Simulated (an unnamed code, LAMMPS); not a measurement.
# Glassy 75SiO2-25K2O (mol %) (60 atoms): a short ab initio trajectory

Aim: follow glassy 75SiO2-25K2O (mol %) (60 atoms) for a short time with forces from DFT, then look at structure and electrons in the last frame.

Main program and level: unnamed code; Kohn-Sham DFT, revPBE, PAW (set soft_2), plane waves.

Most raw output is cut from this account.

**1. Starting point**

The cell holds 60 atoms: 15 Si, 10 K and 35 O. Cell: a = 9.950 Å, b = 9.950 Å, c = 9.950 Å, α = 90.0°, β = 90.0°, γ = 90.0°. 60 atoms (15 Si, 10 K, 35 O) placed at random at 2.39 g/cm³, melted at 4000 K for 10 ps at fixed volume with the Morse and Coulomb pair potential with partial charges (Pedone, Malavasi, Menziani, Cormack and Segre, J. Phys. Chem. B 110, 11780 (2006)). Quenched from 4000 K to 300 K at 50 K/ps and fixed volume, held 10 ps at zero pressure.

What the set-up can't give: The quench rate of 50 K/ps is orders of magnitude faster than experiment, which tends to freeze in extra defects. The network of bonds at the start is that of the classical potential that made the cell. The Brillouin zone is sampled at Γ only, in a cell whose shortest periodic width is 10 Å.

**2. The classical run that made the cell**

A classical potential makes the cell.

This step: classical MD, Morse and Coulomb pair potential with partial charges (Pedone, Malavasi, Menziani, Cormack and Segre, J. Phys. Chem. B 110, 11780 (2006)) (LAMMPS 22 Jul 2025 - Update 4).

Contents of in.lmp:

```
# melt-quench of Si15K10O35
units metal
atom_style charge
boundary p p p
region box block 0 9.8477 0 9.8477 0 9.8477
create_box 3 box
mass 1 28.0850   # Si
mass 2 39.0983   # K
mass 3 15.9990   # O
create_atoms 1 random 15 29685 NULL overlap 1.5 maxtry 2000
create_atoms 2 random 10 29692 NULL overlap 1.5 maxtry 2000
create_atoms 3 random 35 29699 NULL overlap 1.5 maxtry 2000
pair_style hybrid/overlay pedone 5.5 coul/long 8.0
pair_coeff * * coul/long
pair_coeff 1 3 pedone 0.340554 2.006700 2.100000 1   # Si-O
pair_coeff 2 3 pedone 0.011612 2.062605 3.305308 5   # K-O
pair_coeff 3 3 pedone 0.042395 1.379316 3.618701 22   # O-O
set type 1 charge 2.4
set type 2 charge 0.6
set type 3 charge -1.2
kspace_style pppm 1.0e-4
neigh_modify delay 0 every 1 check yes
thermo_style custom step time temp pe press density
thermo_modify norm yes
timestep 0.002
thermo 100
min_style cg
minimize 1e-4 1e-4 200 2000
reset_timestep 0
velocity all create 4000 29686 mom yes dist gaussian
fix lim all nve/limit 0.05
fix lan all langevin 4000 4000 0.2 29687 zero yes
thermo 500
run 1000 post no
# [... 7 lines left out ...]
fix md all nvt temp 4000 300 0.2
run 37000 post no
unfix md
thermo 1666
fix md all npt temp 300 300 0.2 iso 0 0 2
run 5000 post no
unfix md
write_dump all custom glass.dump id type xs ys zs modify sort id
```

Launch:

```console
lmp -in in.lmp -log none -nocite
```

**3. Single point at the start**

A single point comes first, to see the forces before anything moves.

Contents of input.yaml:

```yaml
crystal:
  lattice:
    - [9.95027, 0.0, 0.0]
    - [0.0, 9.95027, 0.0]
    - [0.0, 0.0, 9.95027]
  atoms:
    - { symbol: Si, position: [0.87361, 0.64111, 0.62669] }
    - { symbol: Si, position: [0.02383, 0.8794, 0.75073] }
    - { symbol: Si, position: [0.32282, 0.24967, 0.39574] }
    - { symbol: Si, position: [0.23637, 0.01093, 0.59742] }
    - { symbol: Si, position: [0.2028, 0.8221, 0.35196] }
    - { symbol: Si, position: [0.81454, 0.90819, 0.98871] }
    - { symbol: Si, position: [0.52496, 0.01564, 0.75552] }
    - { symbol: Si, position: [0.68146, 0.86465, 0.51622] }
[... 48 atom lines left out ...]
    - { symbol: O, position: [0.7014, 0.53854, 0.01929] }
    - { symbol: O, position: [0.30003, 0.40495, 0.41432] }
    - { symbol: O, position: [0.08473, 0.16104, 0.09653] }
    - { symbol: O, position: [0.09215, 0.65268, 0.06762] }
kpoints:
  mp_grid: { grid: [1, 1, 1] }
hamiltonian:
  xc: revpbe
scf:
  occupations: { method: gaussian, width: 0.05 }
output:
  forces: true
```

Launch:

```console
dft run input.yaml --threads 4 --pin off --max-ram 8192MiB --backend cpu --events-out ev --progress --plain --runs-dir out
```

Wall time 11 s (4 threads of Arm Neoverse N1, shared host); peak memory 1 GiB.

Numbers from this run:

```yaml
free_energy: -44940.8038 eV
free_energy_per_atom: -749.0134 eV/atom
scf_cycles: 10
r_m_s_force_component: 1.533 eV/Å
longest_force: 5.622 eV/Å
fermi_energy: 5.275 eV
```

The r.m.s. force component of 1.5 eV/Å sets the starting point.

Length of the force by element:

```
element  coordination  atoms  mean length of the force (eV/Å)  spread  least  most
      K           all     10                            0.664   0.277  0.201  1.06
      O           all     35                             2.24    1.05  0.209  4.41
     Si           all     15                             3.46    1.27  0.915  5.62
```

**4. Dynamics at 300 K**

A Nosé–Hoover thermostat steers the temperature while disturbing the dynamics little. The time step is 1.0 fs.

Changes to input.yaml since step 3:

```diff
@@ -15 +15,8 @@
   forces: true
+md:
+  timestep: 1.0
+  n_steps: 590
+  ensemble: nvt_nose_hoover
+  temperature: 300
+  initial_velocities: maxwell_boltzmann
+  seed: 922
```

Elapsed: 52 min, on 4 threads; peak memory 1.2 GiB.

The program notes that it switched symmetry off.

The trajectory, sampled:

| time (fs) | T (K) | potential (meV/atom) | conserved (meV/atom) |
| --- | --- | --- | --- |
| 0.0 | 300 | 0.0 | 0.00 |
| 39.0 | 494 | -30.9 | -0.17 |
| 79.0 | 552 | -52.1 | -0.18 |
| 118.0 | 433 | -47.9 | -0.16 |
| 157.0 | 460 | -61.4 | -0.20 |
| 197.0 | 386 | -62.0 | -0.20 |
| 236.0 | 359 | -66.8 | -0.25 |
| 275.0 | 333 | -70.2 | -0.22 |
| 315.0 | 292 | -71.2 | -0.24 |
| 354.0 | 305 | -77.6 | -0.28 |
| 393.0 | 266 | -76.2 | -0.24 |
| 433.0 | 229 | -73.8 | -0.24 |
| 472.0 | 298 | -83.1 | -0.28 |
| 511.0 | 266 | -78.5 | -0.26 |
| 551.0 | 276 | -78.0 | -0.26 |
| 590.0 | 288 | -76.9 | -0.27 |

Mean square displacement from the first frame to the last: Si 0.066 Å², K 0.72 Å², O 0.14 Å².

The mean square displacement by time lag:

```
time lag (fs)   K (Å²)   O (Å²)  Si (Å²)
            1   2.1e-5   5.4e-5   3.2e-5
           13  0.00355  0.00763  0.00434
           25   0.0129   0.0195  0.00952
           37   0.0274   0.0310   0.0124
           50   0.0479   0.0425   0.0156
           62   0.0698   0.0495   0.0188
           74   0.0932   0.0577   0.0226
           86    0.117   0.0680   0.0260
           99    0.141   0.0780   0.0295
          111    0.162   0.0860   0.0335
          123    0.181   0.0910   0.0353
          135    0.197   0.0928   0.0351
          148    0.213   0.0947   0.0358
          160    0.227   0.0968   0.0364
          172    0.240   0.0973   0.0356
          184    0.253   0.0965   0.0345
          197    0.268   0.0947   0.0343
          209    0.283   0.0931   0.0345
          221    0.298   0.0927   0.0342
          233    0.315   0.0932   0.0338
          246    0.333   0.0943   0.0347
          258    0.351   0.0950   0.0357
          270    0.369   0.0952   0.0362
          282    0.388   0.0964   0.0371
          295    0.409   0.0974   0.0380
```

Over the second half of 590 fs the temperature averages 277 K with swings of 26 K r.m.s. The conserved energy stays within 0.30 meV/atom, peak to peak. From first frame to last K has the largest mean square displacement, 0.72 Å² at the end; the farthest move is 1.63 Å. The count of bonds goes from 110 in the first frame to 111 in the last, by one set of cutoffs: 6 pairs passed out of them and 7 came within. The run spans 0.59 ps, too short for its means to be equilibrium values.

**5. Local order late in the run**

The g(r) is a mean over the second half; what follows it is taken at the last frame.

Bonds before and after, by the cutoffs listed below:

```
pair  bonds before  bonds after  mean before (Å)  mean after (Å)  spread before (Å)  spread after (Å)
O-Si            60           60            1.619           1.655              0.047             0.048
 O-K            50           51            2.941           2.858              0.270             0.250
```

Density 2.31 g/cm³, 16.42 Å³ an atom.

Mean of 14 frames. g(r), total and by pair (bins of 0.2 Å):

```
r (Å)  total   O-O   O-Si   O-K  Si-Si  Si-K   K-K
 1.50   0.78  0.00   2.68  0.00   0.00  0.00  0.00
 1.70   4.02  0.00  13.76  0.00   0.00  0.00  0.00
 1.90   0.00  0.00   0.02  0.00   0.00  0.00  0.00
 2.10   0.00  0.00   0.00  0.00   0.00  0.00  0.00
 2.30   0.01  0.00   0.00  0.03   0.00  0.00  0.00
 2.50   0.73  1.38   0.00  1.36   0.00  0.00  0.00
 2.70   2.45  5.77   0.00  2.47   0.00  0.00  0.00
 2.90   0.77  1.12   0.01  1.64   1.10  0.00  0.00
 3.10   0.76  0.29   0.16  1.09   5.97  0.30  0.29
 3.30   0.83  0.53   0.73  0.75   1.86  1.58  1.48
 3.50   1.01  0.67   1.27  0.63   0.02  2.50  3.05
 3.70   0.98  0.69   1.39  0.64   0.21  1.95  1.52
 3.90   1.00  0.68   1.66  0.66   0.16  1.24  1.46
 4.10   1.29  0.83   2.08  0.86   0.85  1.29  2.31
 4.30   1.22  0.81   1.90  0.83   1.45  1.06  1.78
 4.50   0.92  0.96   0.77  1.01   1.44  0.53  1.50
 4.70   1.08  1.35   0.70  1.36   1.15  0.56  1.11
 4.90   1.12  1.41   0.73  1.25   1.57  0.85  0.80
```

Bonds by pair of elements; cutoffs follow the first minimum of g(r), held within bounds set by covalent radii, and pairs that aren't listed don't count as bonded:

| pair A-B | cutoff (Å) | bonds | mean length (Å) | spread (Å) | shortest (Å) | B about A | A about B |
| --- | --- | --- | --- | --- | --- | --- | --- |
| O-Si | 2.16 | 60 | 1.66 | 0.048 | 1.55 | 1.71 | 4 |
| O-K | 3.43 | 51 | 2.86 | 0.25 | 2.46 | 1.46 | 5.1 |

How many atoms have how many bonded neighbours:

```csv
element,mean,1,2,3,4,5,6,7
K,5.1,1,0,0,3,1,2,3
O,3.17,0,9,15,7,4,0,0
Si,4,0,0,0,15,0,0,0
```

Bond angles, per cent of each kind in bins of 5°:

```
angle (°)  O-K-O  O-Si-O  K-O-Si  K-O-K  Si-O-Si
    45–50    1.7     0.0     0.0    0.0      0.0
    50–55    7.4     0.0     0.0    0.0      0.0
    55–60    6.6     0.0     0.0    0.0      0.0
    60–65    2.5     0.0     0.0    2.4      0.0
    65–70    2.5     0.0     0.0    7.1      0.0
    70–75    3.3     0.0     0.0    4.8      0.0
    75–80    5.0     0.0     4.3   16.7      0.0
    80–85    5.8     0.0     5.8    7.1      0.0
    85–90    2.5     0.0    10.1    9.5      0.0
    90–95    5.8     1.1    10.1    7.1      0.0
   95–100    9.1     3.3    11.6    2.4      0.0
  100–105    7.4    22.2    11.6    4.8      0.0
  105–110    6.6    32.2    11.6    7.1      0.0
  110–115    4.1    22.2     0.0    9.5      0.0
  115–120    4.1    11.1     2.9    4.8      0.0
  120–125    4.1     7.8     8.7    0.0      4.0
  125–130    4.1     0.0     5.8    7.1      8.0
  130–135    3.3     0.0     7.2    0.0     16.0
  135–140    2.5     0.0     1.5    0.0     28.0
  140–145    0.8     0.0     4.3    0.0      8.0
  145–150    0.8     0.0     1.5    0.0      8.0
  150–155    1.7     0.0     0.0    0.0     20.0
  155–160    1.7     0.0     1.5    2.4      8.0
  160–165    3.3     0.0     0.0    7.1      0.0
  165–170    0.8     0.0     0.0    0.0      0.0
  170–175    1.7     0.0     1.5    0.0      0.0
  175–180    0.8     0.0     0.0    0.0      0.0
```

Bond angles (no mean is given where the spread exceeds 20°):

| angle | count | mean (°) | spread (°) |
| --- | --- | --- | --- |
| O-K-O | 121 | - | - |
| O-Si-O | 90 | 109 | 6.3 |
| K-O-Si | 69 | - | - |
| K-O-K | 42 | - | - |
| Si-O-Si | 25 | 141 | 9.8 |

Oxygen atoms by the number of network formers (Si, P, Ge, B, Al, As, Ga) bound to them:

```csv
network formers bound to O,O atoms,per cent
0,0,0
1,10,28.6
2,25,71.4
```

Network units: each former by its oxygen neighbours and how many of them bridge to another former:

| former | O neighbours | bridging O | atoms |
| --- | --- | --- | --- |
| Si | 4 | 2 | 1 |
| Si | 4 | 3 | 8 |
| Si | 4 | 4 | 6 |

Bond length by coordination (bonds to H left out):

```
element  coordination  atoms  mean bond length (Å)
      K             1      1                  2.62
      K             4      3                  2.75
      K             5      1                  2.77
      K             6      2                  2.85
      K             7      3                  2.96
      O             2      9                  1.67
      O             3     15                  2.10
      O             4      7                  2.42
      O             5      4                  2.66
```

Rings of the network by King's shortest-path rule, up to 12 atoms, one path for each pair of neighbours; H, halogens, alkali and alkaline-earth atoms are left out, and the last column divides by all other atoms, bonded or not:

| ring size (atoms) | rings | per network atom |
| --- | --- | --- |
| 8 | 5 | 0.1 |
| 10 | 4 | 0.08 |
| 12 | 3 | 0.06 |

For some of the pairs, g(r) has its first main peak near 2.7 Å (O-O), 1.6 Å (O-Si), 2.7 Å (O-K), 3.1 Å (Si-Si), 3.4 Å (Si-K) and 3.5 Å (K-K). With the cutoffs above, 30 % of K atoms have 4 and as many 7, 43 % of O atoms have 3 and all Si atoms have 4 bonded neighbours. 71 % of the oxygens bridge two formers (Si) and 29 % are non-bridging. The commonest Si unit has 4 oxygens, 3 of them shared with other formers (8 of 15 atoms). Rings of 8 atoms are the most common (42 % of those counted); sizes run from 8 to 12, where the search stops.

(Part 1 of 2 ends here.)

[Logs are printed without paths, hosts, clocks, repeated set-up lines and the standing remarks that a program may print on its own settings, such as how far it seeks lower states.]

[Hosts, paths, dates, database ids (printed as entryN), source tags and the programs' standing remarks are cut or masked in the printed files.]
